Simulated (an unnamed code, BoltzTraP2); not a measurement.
# BaO: band edges, effective masses and transport, part 2 of 4

Aim: where do the bands of BaO have their extrema, how heavy are electrons and holes, and what Seebeck coefficient follows?

unnamed code; DFT LDA, scalar-relativistic, plane waves, PAW.

So far, gap on the ground-state mesh (eV): step 2 (a first look on a coarse mesh) 1.87.

## (3) Relaxing the structure, k-mesh 9×9×4

Gaps and masses hang on the geometry, which is therefore relaxed at this level first.

File input.yaml:

```yaml
crystal:
  lattice:
    - [4.361156, 0.0, 0.0]
    - [-2.180578, 3.776872, 0.0]
    - [0.0, 0.0, 6.605576]
  atoms:
    - { symbol: Ba, position: [0.666667, 0.333333, 0.489969] }
    - { symbol: Ba, position: [0.333333, 0.666667, 0.989969] }
    - { symbol: O, position: [0.666667, 0.333333, 0.885031] }
    - { symbol: O, position: [0.333333, 0.666667, 0.385031] }
kpoints:
  mp_grid: { grid: [9, 9, 4] }
hamiltonian:
  xc: lda
scf:
  occupations: { method: gaussian, width: 0.02 }
output:
  forces: true
  stress: true
  eigenvalues: true
  write_density: true
  write_potential: true
  elf: true
  volumetric_format: npy
relax:
  adjacent_minimum: "off"
  f_tol: 0.005
  max_steps: 80
  cell: { stress_tol: 0.05 }
```

Command:

```bash
> dft run input.yaml --threads 2 --pin off --max-ram 5120MiB --backend cpu --events-out ev --progress --plain --runs-dir out
```

Numbers of over 12 decimals in the logs are rounded to 6 here.

The log of the run:

```text
[...]
Crystal: 4 atoms, lattice volume = 108.804 Å³
Basis set: ecut = 420 eV, 2153 PW (Γ)
Bands: 20, of which v1, the nominal top of the filled ones, is band 16 counted from 1 (15 counted from 0)
Symmetry: 12 space group operations
[...]
k-points: 36 of 324 (time reversal used)
[...]
SCF iter   1: F=—  HF=-12674.752059 eV  |F-HF|=—  |Δ(HF+E_count)|=         —  Δρ=9.84e-3  dr2=1.11e-1  ethr=1.77e-3  ⟨swp⟩=7.5  Hψ=4147  notcnv=0
[...]
SCF iter   6: F=-12674.731542 eV  HF=-12674.731542 eV  |F-HF|=2.58e-8  |Δ(HF+E_count)|=   3.08e-7  Δρ=4.98e-6  dr2=3.29e-8  ethr=3.13e-10  ⟨swp⟩=10.1  Hψ=5761  notcnv=0
SCF 1 converged in 6 iterations: F = -12674.731542 eV  dr2 = 3.29e-8
[...]
relax step   1: F+E_penalty+E_count = -12674.73154192 eV  Δ(F+E_penalty+E_count) = +0.000e0 eV  max|allowed force component| = 3.394e-2 eV/Å  Δτ_max = 0.0000 Å  P = -5.239 GPa  Ω = 108.804 Å³  (6 SCF iters, dr2 threshold 1.00e-7 eV, accepted)
Crystal: 4 atoms, lattice volume = 93.760 Å³
Basis set: ecut = 420 eV, 1791 PW (Γ)
[...]
iter 1 solved again at ethr=9.91e-5 eV; its pass at ethr=3.10e-3 eV (dr2=3.17e-2 eV) is discarded
[...]
SCF iter   6: F=-12674.913750 eV  HF=-12674.913750 eV  |F-HF|=4.76e-8  |Δ(HF+E_count)|=   8.02e-7  Δρ=1.14e-5  dr2=1.41e-7  ethr=1.25e-9  ⟨swp⟩=8.6  Hψ=5756  notcnv=0
SCF 2 converged in 6 iterations: F = -12674.913750 eV  dr2 = 1.41e-7
[...]
relax step   2: F+E_penalty+E_count = -12674.91375033 eV  Δ(F+E_penalty+E_count) = -1.822e-1 eV  max|allowed force component| = 9.042e-2 eV/Å  Δτ_max = 0.0003 Å  P = +3.009 GPa  Ω = 93.760 Å³  energy of the carried Pulay correction = +3.081e-2 eV  (6 SCF iters, dr2 threshold 4.00e-7 eV, accepted)
Crystal: 4 atoms, lattice volume = 98.581 Å³
Basis set: ecut = 420 eV, 1959 PW (Γ)
[...]
SCF iter   6: F=-12674.944507 eV  HF=-12674.944507 eV  |F-HF|=1.28e-8  |Δ(HF+E_count)|=   5.27e-7  Δρ=4.96e-6  dr2=4.12e-8  ethr=1.25e-9  ⟨swp⟩=11.1  Hψ=5951  notcnv=0
SCF 3 converged in 6 iterations: F = -12674.944507 eV  dr2 = 4.12e-8
relax step   3: F+E_penalty+E_count = -12674.94450697 eV  Δ(F+E_penalty+E_count) = -3.076e-2 eV  max|allowed force component| = 2.076e-2 eV/Å  Δτ_max = 0.0123 Å  P = -0.410 GPa  Ω = 98.581 Å³  energy of the carried Pulay correction = +2.045e-2 eV  (6 SCF iters, dr2 threshold 4.00e-7 eV, accepted)
[... from here on, the SCF cycles and remarks between the steps are left out ...]
relax step   4: F+E_penalty+E_count = -12674.94928741 eV  Δ(F+E_penalty+E_count) = -4.780e-3 eV  max|allowed force component| = 1.560e-2 eV/Å  Δτ_max = 0.0121 Å  P = -0.098 GPa  Ω = 97.897 Å³  energy of the carried Pulay correction = +2.189e-2 eV  (6 SCF iters, dr2 threshold 4.00e-7 eV, accepted)
relax step   5: F+E_penalty+E_count = -12674.95999288 eV  Δ(F+E_penalty+E_count) = -1.071e-2 eV  max|allowed force component| = 2.819e-2 eV/Å  Δτ_max = 0.0451 Å  P = +0.259 GPa  Ω = 96.542 Å³  energy of the carried Pulay correction = +2.477e-2 eV  (7 SCF iters, dr2 threshold 2.59e-7 eV, accepted)
relax step   6: F+E_penalty+E_count = -12674.97962718 eV  Δ(F+E_penalty+E_count) = -1.963e-2 eV  max|allowed force component| = 1.220e-1 eV/Å  Δτ_max = 0.0779 Å  P = +0.338 GPa  Ω = 94.948 Å³  energy of the carried Pulay correction = +2.821e-2 eV  (7 SCF iters, dr2 threshold 3.08e-7 eV, accepted)
relax step   7: F+E_penalty+E_count = -12674.98924416 eV  Δ(F+E_penalty+E_count) = -9.617e-3 eV  max|allowed force component| = 2.296e-1 eV/Å  Δτ_max = 0.0889 Å  P = +0.990 GPa  Ω = 93.095 Å³  energy of the carried Pulay correction = +3.228e-2 eV  (8 SCF iters, dr2 threshold 4.00e-7 eV, accepted)
relax step   8: F+E_penalty+E_count = -12675.01238518 eV  Δ(F+E_penalty+E_count) = -2.314e-2 eV  max|allowed force component| = 6.553e-2 eV/Å  Δτ_max = 0.0420 Å  P = -0.658 GPa  Ω = 94.848 Å³  energy of the carried Pulay correction = +2.843e-2 eV  (6 SCF iters, dr2 threshold 4.00e-7 eV, accepted)
relax step   9: F+E_penalty+E_count = -12675.02414957 eV  Δ(F+E_penalty+E_count) = -1.176e-2 eV  max|allowed force component| = 6.595e-3 eV/Å  Δτ_max = 0.0599 Å  P = +0.131 GPa  Ω = 93.568 Å³  energy of the carried Pulay correction = +3.123e-2 eV  (6 SCF iters, dr2 threshold 4.00e-7 eV, accepted)
relax step  10: F+E_penalty+E_count = -12675.02399167 eV  Δ(F+E_penalty+E_count) = +1.579e-4 eV  max|allowed force component| = 9.564e-4 eV/Å  Δτ_max = 0.0070 Å  P = +0.001 GPa  Ω = 93.738 Å³  energy of the carried Pulay correction = +3.086e-2 eV  (6 SCF iters, dr2 threshold 8.25e-8 eV, accepted)
relax step  11: F+E_penalty+E_count = -12675.01787486 eV  Δ(F+E_penalty+E_count) = +6.117e-3 eV  max|allowed force component| = 9.518e-4 eV/Å  Δτ_max = 0.0000 Å  P = -0.133 GPa  Ω = 93.738 Å³  stress off target by 3.16e-1 GPa  SCF on the basis re-selected at this cell (its energy is not comparable with the rows above)  (6 SCF iters)
relax step  12: F+E_penalty+E_count = -12675.01848206 eV  Δ(F+E_penalty+E_count) = -6.072e-4 eV  max|allowed force component| = 1.035e-5 eV/Å  Δτ_max = 0.0011 Å  P = +0.002 GPa  Ω = 93.573 Å³  energy of the carried Pulay correction = +3.688e-4 eV  (5 SCF iters, dr2 threshold 2.49e-7 eV, accepted)
[...]
SCF iter   1: F=—  HF=-12675.018138 eV  |F-HF|=—  |Δ(HF+E_count)|=         —  Δρ=1.55e-5  dr2=3.99e-8  ethr=6.41e-7  ⟨swp⟩=2.4  Hψ=5867  notcnv=0
eigensolver tolerance schedule: the retry pair's looser diagonalisation over-reported the residual by 5142.14 of it (diagonalisation noise at an unbounded share of the residual, at the tolerance the schedule requests for it); recorded, not acted on — ethr = c·dr2/N_el stays at c = 1.0e-1
[...]
SCF iter   2: F=—  HF=-12675.018137 eV  |F-HF|=—  |Δ(HF+E_count)|=   8.91e-7  Δρ=7.80e-6  dr2=2.03e-8  ethr=1.25e-10  ⟨swp⟩=2.9  Hψ=1702  notcnv=0
[...]
SCF iter   6: F=-12675.018137 eV  HF=-12675.018137 eV  |F-HF|=1.82e-12  |Δ(HF+E_count)|=  2.91e-11  Δρ=6.92e-8  dr2=5.11e-12  ethr=1.00e-12  ⟨swp⟩=5.0  Hψ=3184  notcnv=0
SCF 13 converged in 6 iterations: F = -12675.018137 eV  dr2 = 5.11e-12
relax step  13: F+E_penalty+E_count = -12675.01813662 eV  Δ(F+E_penalty+E_count) = +3.454e-4 eV  max|allowed force component| = 1.246e-5 eV/Å  Δτ_max = 0.0000 Å  P = -0.004 GPa  Ω = 93.573 Å³  stress off target by 1.66e-2 GPa  SCF on the basis re-selected at this cell (its energy is not comparable with the rows above)  (6 SCF iters)
[...]
SCF converged after 6 iterations
Free energy (F): -12675.018137 eV
[...]
Internal energy: -12675.018137 eV  (E = F + TS)
E sigma→0 (E₀):  -12675.018137 eV
Fermi energy:    8.204218 eV
[...]
--- Forces (eV/Å), atoms counted from 1 ---
  atom   1  Ba     0.00000000     0.00000000    -0.00001248
  atom   2  Ba    -0.00000000    -0.00000000    -0.00001248
  atom   3  O      0.00000000     0.00000000     0.00001244
  atom   4  O      0.00000000    -0.00000000     0.00001244
  max |Σ_I F_I| component: 8.29e-8 eV/Å
--- Stress (GPa, compression-positive) ---
        0.002603      -0.000000       0.000000
       -0.000000       0.002603      -0.000000
        0.000000      -0.000000      -0.016640
  P = ⅓ Tr σ = -0.0038 GPa (-0.038 kbar)
--- Band table (eV; the first three rows and the last of 36) ---
  k-point 0: bands = [... 12 lower, 5.9703, 5.9703, 6.4955, 7.2002, 9.2083, 11.7488, 11.7488, 12.7538]
  k-point 1: bands = [... 12 lower, 5.8271, 5.8271, 5.8582, 6.5434, 9.6750, 11.8986, 12.3158, 12.3158]
  k-point 2: bands = [... 12 lower, 5.5733, 5.5733, 5.6471, 5.6471, 10.6293, 10.6293, 13.4542, 13.4542]
  k-point 35: bands = [... 12 lower, 5.7250, 5.7250, 6.9325, 6.9325, 10.3200, 10.3200, 13.0222, 13.0222]
--- Relaxed structure (11 steps of the walk, 11 accepted, 2 SCFs on fresh bases) ---
  F+E_penalty+E_count = -12675.01813662 eV   max|allowed force component| = 1.246e-5 eV/Å   (the final SCF, on the basis selected at the relaxed cell)
  cell:  # Å, volume = 93.5730 Å³
    - [4.447989, -3.213466488924345e-18, 0]
    - [-2.223995, 3.852072, 0]
    - [0, 0, 5.461255]
  atoms:
    - { symbol: Ba, position: [0.666667, 0.333333, 0.437502] }
    - { symbol: Ba, position: [0.333333, 0.666667, 0.937502] }
    - { symbol: O, position: [0.666667, 0.333333, 0.937498] }
    - { symbol: O, position: [0.333333, 0.666667, 0.437498] }
```

It took 56 s on 2 threads of Arm Neoverse V2, shared host; peak memory 0.37 GiB.

Relaxation path:

```csv
step,energy less that of the first step (eV),largest force component (eV/Å),pressure (GPa),volume (Å³)
1,0.0000,0.0339,-5.24,108.80
2,-0.1822,0.0904,3.01,93.76
3,-0.2130,0.0208,-0.41,98.58
4,-0.2177,0.0156,-0.10,97.90
5,-0.2285,0.0282,0.26,96.54
6,-0.2481,0.1220,0.34,94.95
7,-0.2577,0.2296,0.99,93.10
8,-0.2808,0.0655,-0.66,94.85
9,-0.2926,0.0066,0.13,93.57
10,-0.2925,0.0010,0.00,93.74
11*,-0.2863,0.0010,-0.13,93.74
12,-0.2869,0.0000,0.00,93.57
13*,-0.2866,0.0000,0.00,93.57
```

Relaxation steps marked * repeat the geometry before them on a plane-wave basis chosen anew for their cell, so energy and pressure can jump there.

Forces are held to the 12 operations that the run works with; a distortion that breaks them can't arise in this run.

| cell as run | before | after | change |
| --- | --- | --- | --- |
| a (Å) | 4.361 | 4.448 | +2.0 % |
| b (Å) | 4.361 | 4.448 | +2.0 % |
| c (Å) | 6.606 | 5.461 | -17.3 % |
| volume (Å³/atom) | 27.20 | 23.39 | -14.0 % |

The atoms that moved most (Å, as changes of fractional coordinates times the final cell):

| atom | dx | dy | dz | length |
| --- | --- | --- | --- | --- |
| O4 | 0.000 | 0.000 | 0.287 | 0.287 |
| Ba1 | 0.000 | 0.000 | -0.287 | 0.287 |
| Ba2 | 0.000 | 0.000 | -0.287 | 0.287 |
| O3 | 0.000 | 0.000 | 0.287 | 0.287 |

Final coordinates:

```xyz
4
Lattice="4.4480 0.0000 0.0000 -2.2240 3.8521 0.0000 0.0000 0.0000 5.4613" Properties=species:S:1:pos:R:3 pbc="T T T"
Ba    2.2240    1.2840    2.3893
Ba    0.0000    2.5680    5.1199
O     2.2240    1.2840    5.1199
O     0.0000    2.5680    2.3893
```

Numbers from this step:

```
free energy                         : -12675.0181 eV
pressure                            : -0.003811 GPa
energy per atom                     : -3168.7545 eV
volume per atom                     : 23.39 Å³
VBM k                               : 0, 0, 0
gap on the ground-state mesh        : 2.008 eV
direct gap on the ground-state mesh : 2.008 eV
```

Electrostatic potential energy in the ac plane at fractional y = 0.333, with atoms of Ba and O within 0.2 Å of it. With pseudopotentials it is smooth inside the atoms' cores, unlike the true potential.

Values in eV, 17 rows by 14 columns, each cell a mean:
```
  7   4   3   4   6   9  10  -3 -30 -35 -33 -11   9  10
  7   5   3   4   7   9  11   1 -26 -33 -30  -6  10  10
  8   6   5   6   7  10  11  10  -5 -15  -9   7  11  10
  9   8   7   8   9  10  11  11  11  10  10  11  11  10
  9   9   9   9   9  10  10  10   9   9   9  10  10  10
 10  10  10  10  10   9   8   5   2   1   2   5   7   9
 10  11  11  11  10   8   3  -5 -14 -18 -16  -8   1   7
  9  11  12  11  10   6  -3 -17 -27 -30 -29 -21  -7   4
  9  11  12  11  10   4 -10 -25 -33 -35 -34 -28 -14   1
  9  11  12  11   9   4 -11 -26 -34 -35 -35 -29 -16   0
  9  11  12  11  10   5  -7 -22 -31 -34 -32 -26 -12   2
  9  11  12  11  10   7   0 -11 -22 -25 -23 -15  -3   6
 10  10  11  11  10   9   6   1  -5  -8  -6  -1   5   8
 10  10  10  10  10   9   9   8   6   5   6   7   9   9
  9   9   8   8   9  10  11  11  11  10  11  11  11  10
  8   7   6   7   8  10  11  11   6   1   4  11  11  10
  8   6   4   5   7   9  11   6 -16 -27 -21   2  11  10
```
Columns run along a (4.4 Å; values clipped at the 3rd and 97th percentile), rows up along c (5.5 Å). Atoms in or near the plane, at fractional coordinates: Ba at (0.67, 0.44), O at (0.67, 0.94).

Valence density in the ac plane at fractional y = 0.333, with atoms of Ba and O within 0.2 Å of it. It is the smooth field of the valence electrons, not physical close to the nuclei.

Ten steps, logarithmic in the rise over the least value, from '0' (0.0 e/Å³) to '9' (6.8 e/Å³), each cell a mean:
```
22332236999742
22322236899642
11221124677531
00110012444311
00000011232210
00000012333210
00000134555431
11111245666642
11111356645653
11111356545653
11111246656653
00000135666542
00000023454321
00000012233210
00000012333210
11111123565421
12222135788632
```
Columns run along a (4.4 Å), rows up along c (5.5 Å). Atoms in or near the plane, at fractional coordinates: Ba at (0.67, 0.44), O at (0.67, 0.94).

ELF in the ac plane at fractional y = 0.333, with atoms of Ba and O within 0.2 Å of it. It is the smooth field of the valence electrons, not physical close to the nuclei.

Ten even steps from '_' (0.02) to '@' (0.86), each cell a mean:
```
..++##**--..++@@%%==**@@##::
..++##++::..++%%%%**##@@**::
..--++==....==%%@@@@@@%%++..
__..::..____::==******++--__
______________....::::..____
____________..::======--..__
__......__..++%%@@@@@@%%**..
__..--::..::##@@%%##%%@@%%==
..::==--..--%%@@==__::%%@@++
..::==--..--@@@@::__..##@@++
..::==::..--%%@@**--++@@@@==
__..::..__..**@@@@@@@@@@##--
____..______::++##%%##**--..
______________..::::::..____
____..______..::--==----..__
__::----....--**%%%%%%##==..
..==**++::..++%%@@%%@@@@**..
```
Columns run along a (4.4 Å), rows up along c (5.5 Å). Atoms in or near the plane, at fractional coordinates: Ba at (0.67, 0.44), O at (0.67, 0.94).

## (4) Relaxation, k-mesh 9×9×6

This relaxation starts from the cell in which the run before ended, with a plane-wave basis chosen for that cell.

input.yaml, the sections that differ from step 3:

```yaml
crystal:
  lattice:
    - [4.4479890648, 0.0, 0.0]
    - [-2.2239945324, 3.8520715259, 0.0]
    - [0.0, 0.0, 5.4612545628]
  atoms:
    - { symbol: Ba, position: [0.6666666667, 0.3333333333, 0.4375018628] }
    - { symbol: Ba, position: [0.3333333333, 0.6666666667, 0.9375018628] }
    - { symbol: O, position: [0.6666666667, 0.3333333333, 0.9374981372] }
    - { symbol: O, position: [0.3333333333, 0.6666666667, 0.4374981372] }
kpoints:
  mp_grid: { grid: [9, 9, 6] }
# hamiltonian, scf, output, relax: as in step 3
```

The log of the run:

```text
[...]
Crystal: 4 atoms, lattice volume = 93.573 Å³
Basis set: ecut = 420 eV, 1849 PW (Γ)
Bands: 20, of which v1, the nominal top of the filled ones, is band 16 counted from 1 (15 counted from 0)
Symmetry: 24 space group operations
[...]
k-points: 48 of 486
[...]
--- Relaxed structure (1 steps of the walk, 1 accepted, 1 SCFs on fresh bases) ---
[...]
cell:  # Å, volume = 93.5730 Å³
    - [4.447989, 0.0, 0.0]
    - [-2.223995, 3.852072, 0.0]
    - [0.0, 0.0, 5.4612545628]
  atoms:
    - { symbol: Ba, position: [0.666667, 0.333333, 0.4375] }
    - { symbol: Ba, position: [0.333333, 0.666667, 0.937500] }
    - { symbol: O, position: [0.666667, 0.333333, 0.937500] }
    - { symbol: O, position: [0.333333, 0.666667, 0.4375] }
[key lines of the parts left out:]
SCF converged after 6 iterations
Free energy (F): -12675.018953 eV
Fermi energy:    8.203895 eV
P = ⅓ Tr σ = -0.0068 GPa (-0.068 kbar)
```

It took 5.7 s on 2 threads; peak memory 0.39 GiB; 11 s of CPU time.

Little changed from the start: no atom moved by 0.005 Å and no cell edge by 0.1 %.

This step gave:

```
free energy                         : -12675.0190 eV
pressure                            : -0.006834 GPa
energy per atom                     : -3168.7547 eV
gap on the ground-state mesh        : 2.009 eV
direct gap on the ground-state mesh : 2.009 eV
```

The value for the gap on the ground-state mesh stays at 2.01 eV, as in step 3 (changed since: k-mesh 9×9×6).

## (5) Tight relaxation

The runs that follow take small differences, which need a base closer to rest than an ordinary relaxation gives.

File input.yaml:

```yaml
crystal:
  lattice:
    - [4.4479890648, 0.0, 0.0]
    - [-2.2239945324, 3.8520715259, 0.0]
    - [0.0, 0.0, 5.4612545628]
  atoms:
    - { symbol: Ba, position: [0.6666666667, 0.3333333333, 0.4375] }
    - { symbol: Ba, position: [0.3333333333, 0.6666666667, 0.9375] }
    - { symbol: O, position: [0.6666666667, 0.3333333333, 0.9375] }
    - { symbol: O, position: [0.3333333333, 0.6666666667, 0.4375] }
kpoints:
  mp_grid: { grid: [9, 9, 6] }
hamiltonian:
  xc: lda
scf:
  occupations: { method: fixed }
output:
  forces: true
  stress: true
  eigenvalues: true
relax:
  adjacent_minimum: "off"
  f_tol: 0.001
  max_steps: 60
  cell: { stress_tol: 0.01 }
```

The log of the run:

```text
[...]
Crystal: 4 atoms, lattice volume = 93.573 Å³
Basis set: ecut = 420 eV, 1849 PW (Γ)
Bands: 20, of which v1, the nominal top of the filled ones, is band 16 counted from 1 (15 counted from 0)
Symmetry: 24 space group operations
[...]
k-points: 48 of 486
[...]
--- Relaxed structure (3 steps of the walk, 3 accepted, 1 SCFs on fresh bases) ---
[...]
cell:  # Å, volume = 93.5628 Å³
    - [4.448340, 0.0, 0.0]
    - [-2.224170, 3.852375, 0.0]
    - [0.0, 0.0, 5.459801]
  atoms:
    - { symbol: Ba, position: [0.666667, 0.333333, 0.4375] }
    - { symbol: Ba, position: [0.333333, 0.666667, 0.937500] }
    - { symbol: O, position: [0.666667, 0.333333, 0.937500] }
    - { symbol: O, position: [0.333333, 0.666667, 0.4375] }
[key lines of the parts left out:]
SCF converged after 6 iterations
Free energy (F): -12675.018935 eV
Fermi energy:    7.202502 eV
P = ⅓ Tr σ = 0.0017 GPa (0.017 kbar)
```

Run time: 9.6 s. Hardware: 2 threads; peak memory 0.38 GiB.

Little changed from the start: no atom moved by 0.005 Å and no cell edge by 0.1 %.

This step gave:

| Quantity | Value |
| --- | --- |
| free energy | -12675.0189 eV |
| pressure | 0.001670 GPa |
| gap on the ground-state mesh | 2.007 eV |
| direct gap on the ground-state mesh | 2.007 eV |

(Part 2 of 4 ends here.)

[Launcher and loader lines and one remark on files are left out of these logs.]

[Logs are printed without paths, hosts, clocks, repeated set-up lines and the standing remarks that a program may print on its own settings, such as how far it seeks lower states.]

[Hosts, paths, dates, database ids (printed as entryN), source tags and the programs' standing remarks are cut or masked in the printed files.]
